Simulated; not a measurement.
# Monolayer Al2ZnS4: surface electronic structure, part 3 of 4

Aim: the bands that angle-resolved photoemission would see on monolayer Al2ZnS4, and the vacuum level.

DFT, PBEsol, plane-wave PAW, default files, scalar-relativistic.

So far, work function, upper face (eV): step 3 (relaxing the atoms) 3.33.

### 4. Bands by layer (continued)

This run's widths, added to any smearing of the DOS itself: Gaussian 0.1 eV, Lorentzian 0.1 eV plus 0.03 an eV of depth. Table of intensity by binding energy, zero at the Fermi level; values in % of the maximum within 13 eV:

```csv
binding energy (eV),150 eV,400 eV,1486.7 eV,9251.7 eV
-1,0.202,0.194,0.252,0.545
0,1.14,1.10,1.68,4.63
1,6.10,6.48,9.91,21.6
2,2.64,2.69,3.80,8.18
3,9.94,8.79,12.1,21.6
4,11.5,9.55,12.7,29.2
5,18.7,15.0,18.0,35.5
6,95.5,95.2,95.4,83.5
7,13.9,12.9,14.2,20.7
8,6.94,5.73,8.33,24.4
9,2.20,1.77,2.45,7.05
10,0.673,0.645,1.07,4.67
11,0.689,0.792,2.02,13.3
12,2.57,3.56,11.8,91.6
13,1.47,1.78,5.76,41.2
14,3.41,3.86,12.2,83.2
15,6.79,6.60,18.6,117
16,2.61,2.49,6.82,41.8
17,0.449,0.440,1.17,7.13
```

Maxima picked by a test of local sharpness, so broad peaks and shoulders can be missing; peaks within 0.45 eV of a curve's cut are left out. Valence peaks, by row:

```csv
photon energy (eV),binding energy (eV),height (% of the maximum within 13 eV),main shell,its share (%)
150,15.05,6.919,S 3s,87.34
150,13.6,4.403,S 3s,85.83
150,7.75,9.061,S 3p,60
150,6.05,100,Zn 3d,90.39
150,2.85,11.55,S 3p,80
150,0.85,7.025,S 3p,64.85
400,15.05,6.698,S 3s,90.19
400,13.6,5.337,S 3s,90.21
400,7.7,7.726,S 3p,50.6
400,6.05,100,Zn 3d,93
400,2.85,10.3,S 3p,76.92
400,0.85,7.533,S 3p,65.63
1487,15.05,18.82,S 3s,94.37
1487,13.55,17.77,S 3s,95.52
1487,11.85,13.07,S 3s,87.26
1487,7.75,11.32,S 3p,44.55
1487,6.05,100,Zn 3d,90.02
1487,2.85,14.13,S 3p,79.75
1487,1.85,4.398,S 3p,57.26
1487,0.85,11.65,S 3p,71.64
9252,15.05,117.9,S 3s,96.58
9252,13.55,125.7,S 3s,97.25
9252,11.85,100,S 3s,92.7
9252,7.75,33.03,Al 3s,36.78
9252,6.05,86.22,Zn 3d,67.55
9252,4.95,36.76,S 3p,39.92
9252,3.75,30.61,S 3p,43.23
9252,2.85,24.62,S 3p,70.57
9252,1.85,9.665,S 3p,43.93
9252,0.85,24.7,S 3p,57.88
9252,0.15,6.621,S 3s,39.2
```

The planar mean, electrostatic potential oscillates, so the rows of the table below give means over windows of 1 Å about each position, cut where the curve ends. Its maxima inside the range that stand out by 2 % of the span (Å: eV): 2.8: 6.59, 9.5: 3.45, 12.1: -4.91, 14.4: 0.347. Its minima: 8.0: -10.9, 11.3: -8.49, 13.0: -6.64, 16.1: -11.2.

From the Fermi level. Table of planar mean, electrostatic potential by z; means over each step:

z (Å), planar mean, electrostatic potential (eV) and a bar from the least value:
```
        0        5.2 ###########################
        1        6.2 #############################
        2        6.6 ##############################
        3        6.6 ##############################
        4        6.6 ##############################
        5        6.6 ##############################
        6        6.2 #############################
        7        0.4 ##################
        8       -8.9 #
        9        0.0 ##################
       10        0.6 ###################
       11       -7.3 ####
       12       -5.4 ########
       13       -6.2 ######
       14       -2.1 ##############
       15       -3.8 ###########
       16       -9.6 
       17       -3.6 ###########
       18        2.7 #######################
       19        3.2 ########################
       20        3.2 ########################
       21        3.2 ########################
       22        3.2 ########################
       23        3.5 ########################
```

Shapes are the site's partial DOS without matrix elements, which overweights lines from ligand s bands. Table of intensity by emission energy less the core level's binding energy, zero at the Fermi level; read off at these points; 7 of 11 lines; values in % of the unpolarised maximum:

```
emission energy less the core level's binding energy (eV)  S K-beta  S K-beta, E along x  S K-beta, E along y  S K-beta, E along z  S L2,3  Al K-beta  Al K-beta, E along x
                                                   -17.50     0.563                0.541                0.541                0.606    3.98       4.77                  5.30
                                                   -17.00     0.659                0.618                0.618                0.740    7.11       7.73                  8.74
                                                   -16.50     0.825                0.742                0.742                0.991    16.7       14.7                  17.0
                                                   -16.00      1.09                0.937                0.937                 1.38    39.6       29.8                  35.0
                                                   -15.50      1.38                 1.17                 1.17                 1.78    74.6       52.6                  61.7
                                                   -15.00      1.54                 1.36                 1.36                 1.92    98.5       69.7                  79.4
                                                   -14.50      1.57                 1.43                 1.43                 1.85    94.7       69.9                  72.7
                                                   -14.00      1.62                 1.47                 1.47                 1.93    95.5       62.0                  55.3
                                                   -13.50      1.68                 1.53                 1.53                 2.00    94.7       49.4                  41.3
                                                   -13.00      1.73                 1.62                 1.62                 1.95    58.4       28.1                  24.5
                                                   -12.50      1.92                 1.82                 1.82                 2.11    57.1       13.4                  12.1
                                                   -12.00      2.22                 2.13                 2.13                 2.41    80.3       7.71                  7.17
                                                   -11.50      2.51                 2.46                 2.46                 2.59    58.6       5.52                  5.24
                                                   -11.00      2.92                 2.97                 2.97                 2.82    19.9       4.59                  4.44
                                                   -10.50      3.73                 3.88                 3.88                 3.43    6.91       4.41                  4.34
                                                   -10.00      5.31                 5.64                 5.64                 4.66    3.85       4.97                  4.99
                                                    -9.50      8.91                 9.70                 9.70                 7.33    2.85       7.10                  7.37
                                                    -9.00      16.9                 18.6                 18.6                 13.4    3.10       12.7                  13.6
                                                    -8.50      28.2                 30.2                 30.2                 24.2    5.12       20.9                  21.8
                                                    -8.00      38.1                 38.8                 38.8                 36.6    8.14       29.4                  28.2
                                                    -7.50      43.9                 45.1                 45.1                 41.6    7.93       39.5                  37.1
                                                    -7.00      54.0                 57.4                 57.4                 47.3    6.27       61.0                  58.9
                                                    -6.50      72.1                 76.6                 76.6                 63.1    7.77       90.2                  88.1
                                                    -6.00      82.3                 86.2                 86.2                 74.6    10.5       99.7                   100
                                                    -5.50      89.0                 90.6                 90.6                 85.9    11.9       99.3                   101
                                                    -5.00      96.6                 95.9                 95.9                 98.1    9.12       93.9                  93.7
                                                    -4.50     100.0                 97.5                 97.5                  105    7.57       80.7                  76.1
                                                    -4.22      99.2                 95.7                 95.7                  106    7.87       69.0                  62.1
                                                    -4.00      98.1                 94.6                 94.6                  105    8.19       59.1                  51.9
                                                    -3.50      95.9                 96.4                 96.4                 94.8    6.98       40.2                  36.3
                                                    -3.12      93.9                 98.7                 98.7                 84.1    4.80       30.1                  29.5
                                                    -3.00      92.1                 97.8                 97.8                 80.7    4.26       27.4                  27.6
                                                    -2.50      73.2                 79.2                 79.2                 61.2    2.79       16.5                  17.8
                                                    -2.00      53.2                 56.6                 56.6                 46.3    2.13       8.52                  9.24
                                                    -1.50      54.8                 47.8                 47.8                 68.7    2.62       6.78                  7.67
                                                    -1.00      64.3                 40.7                 40.7                  111    3.81       8.29                  9.84
                                                    -0.92      64.1                 39.2                 39.2                  114    3.78       8.52                  10.1
                                                    -0.50      49.7                 30.0                 30.0                 88.9    2.55       9.23                  10.3
                                                     0.00      24.1                 17.7                 17.7                 36.5    1.37       8.42                  8.58
                                                     0.50      10.6                 8.57                 8.57                 14.4   0.472       4.21                  4.17
                                                     1.00      5.77                 4.77                 4.77                 7.71   0.219       1.92                  1.92
```

Broadened DOS, unweighted empty DOS against E, zero at the Fermi level; read off at these points:

E (eV), broadened DOS, unweighted empty DOS (states/eV/cell) and a bar:
```
    -0.93       0.00 
    -0.82       0.00 
    -0.72       0.00 
    -0.62       0.00 
    -0.53       0.01 
    -0.42       0.02 
    -0.33       0.07 #
    -0.23       0.16 #
    -0.12       0.31 ###
    -0.03       0.53 #####
     0.07       0.77 #######
     0.17       1.02 #########
     0.28       1.25 ###########
     0.38       1.48 #############
     0.47       1.73 ###############
     0.57       2.04 ##################
     0.68       2.35 ####################
     0.78       2.58 ######################
     0.88       2.64 #######################
     0.97       2.53 ######################
     1.07       2.32 ####################
     1.18       2.12 ##################
     1.27       2.02 #################
     1.38       2.06 ##################
     1.48       2.25 ###################
     1.57       2.54 ######################
     1.68       2.86 #########################
     1.77       3.15 ###########################
     1.88       3.38 #############################
     1.98       3.48 ##############################
     2.08       3.39 #############################
     2.17       3.08 ###########################
     2.27       2.62 #######################
     2.38       2.17 ###################
     2.48       1.91 ################
     2.58       1.95 #################
     2.67       2.28 ####################
```

The spectra weight each projected shell by its atomic cross section (Dirac–Hartree–Slater) and angular factor, for unpolarised light with the analyser at 45° from the beam. Broadening, on top of any smearing of the DOS itself: a Gaussian of 0.1 eV and a Lorentzian of 0.1 eV plus 0.03 times the binding energy (full widths), Fermi edge at 77 K. Each atom is damped by exp[−depth/(λ cos θ)], θ = 30° from the normal, λ from the universal curve. Curves are cut 10 eV under the photon energy, above any shell that the free atom's threshold puts out of reach, or at the lower edge of the window: 17.9 eV at 150 eV, 17.9 eV at 400 eV, 17.9 eV at 1486.7 eV and 17.9 eV at 9251.7 eV. A star in tables and legends marks shells that hold the states left over by the projection (1.1 % of the filled ones), a stand-in for orbitals that the files don't project on. Dipole terms alone, which is rough above 3 keV; no background, satellites or final-state effects.

How the area divides among the shells (%):

| shell | 150 eV | 400 eV | 1486.7 eV | 9251.7 eV |
| --- | --- | --- | --- | --- |
| S 3s | 9.4 | 11.4 | 28.0 | 67.5 |
| S 3p | 30.7 | 24.6 | 23.9 | 12.2 |
| Al 3s | 1.2 | 1.3 | 2.6 | 4.8 |
| Al 3p | 1.7 | 1.0 | 0.7 | 0.3 |
| Zn 4s | 0.1 | 0.2 | 1.0 | 5.4 |
| Zn 3d | 56.9 | 61.4 | 43.6 | 9.7 |

Cross sections used, in Mb an electron:

```csv
shell,150 eV,400 eV,1486.7 eV,9251.7 eV
S 3s,0.067,0.013,9.8e-4,1.0e-5
S 3p,0.071,0.0092,2.5e-4,5.0e-7
Al 3s,0.028,0.0054,3.5e-4,2.9e-6
Al 3p,0.018,0.0019,4.0e-5,5.9e-8
Zn 4s,0.016,0.0038,4.0e-4,7.9e-6
Zn 3d,0.51,0.066,0.0011,8.4e-7
```

Regions along c: top from 14.5 to 20.5 Å, middle from 11.0 to 13.0 Å, bottom from 3.5 to 9.5 Å.

States with weight above 0.08 nearest the zero at K of the zone, within the window kept, -8.0 to 3.6 eV (levels that the program groups as degenerate share a row):

```
E (eV)  weight, total  weight, top  weight, middle  weight, bottom
 -4.95           1.00         0.06            0.28            0.04
 -4.31           1.00         0.45            0.09            0.35
 -4.02           1.00         0.13            0.35            0.04
 -3.15           1.00         0.00            0.02            0.96
 -2.58           1.00         0.06            0.24            0.26
 -0.65           1.00         0.00            0.01            0.96
  0.78           1.00         0.53            0.20            0.01
  2.20           1.00         0.71            0.11            0.01
  3.18           1.00         0.32            0.26            0.03
  3.30           1.00         0.40            0.24            0.12
```

States with weight above 0.08 nearest the zero at Γ of the zone, within the window kept, -8.0 to 3.6 eV (levels that the program groups as degenerate share a row):

```
E (eV)  weight, total  weight, top  weight, middle  weight, bottom
 -3.76           1.00         0.22            0.24            0.28
 -3.24           2.00         0.07            0.74            0.01
 -2.74           2.00         0.03            0.84            0.02
 -1.26           1.00         0.07            0.12            0.66
  0.10           1.00         0.85            0.06            0.03
  0.17           2.00         0.00            0.01            1.99
  1.43           1.00         0.15            0.44            0.06
  1.84           1.00         0.04            0.49            0.01
  2.56           2.00         1.74            0.17            0.00
  2.84           1.00         0.72            0.05            0.00
```

States with weight above 0.08 nearest the zero at M of the zone, within the window kept, -8.0 to 3.6 eV (levels that the program groups as degenerate share a row):

```
E (eV)  weight, total  weight, top  weight, middle  weight, bottom
 -4.61           1.00         0.05            0.48            0.01
 -4.30           1.00         0.55            0.16            0.05
 -3.11           1.00         0.04            0.28            0.32
 -2.93           1.00         0.03            0.29            0.02
 -1.37           1.00         0.00            0.01            0.97
 -0.86           1.00         0.04            0.04            0.84
 -0.11           1.00         0.83            0.05            0.06
  0.46           1.00         0.20            0.43            0.04
  1.45           1.00         0.60            0.14            0.03
  2.87           1.00         0.26            0.30            0.08
```

The largest force component on a free atom is 0.092 eV/Å. The relaxation held a dispersion term that this run leaves out, so the two needn't agree; the term doesn't enter the levels. The work function differs by 0.11 eV from that of the relaxation's coarser mesh, a measure of the mesh error. At the Fermi level the DOS is 0.90 states/eV a cell, and on the broadened curves S 3p holds 42 % of the total there.

Measured cost of this study's runs, whether or not they are used above (Al2ZnS4, 7 atoms, cutoff 420 eV), all on 2 threads of Arm Neoverse V2, shared host:

| run | level | k-mesh | wall time |
| --- | --- | --- | --- |
| SCF | PBEsol | 6×6×2 | 2.6 s |
| relaxation of atoms | PBEsol+D3(BJ) | 6×6×1 | 12 s |
| SCF, states at listed k-points, fields at the nuclei and DOS | PBEsol | 12×12×1 | 30 s |
| SCF and states at listed k-points | PBEsol | 12×12×1 | 71 s |

[end of part 3 of 4]

[Logs are printed without paths, hosts, clocks, repeated set-up lines and the standing remarks that a program may print on its own settings, such as how far it seeks lower states.]

[Hosts, paths, dates, database ids (printed as entryN), source tags and the programs' standing remarks are cut or masked in the printed files.]

[Maps of the electrostatic potential energy from the program leave out the sawtooth potential of an applied field or a dipole correction, so their vacuum need not be flat; work functions include it.]
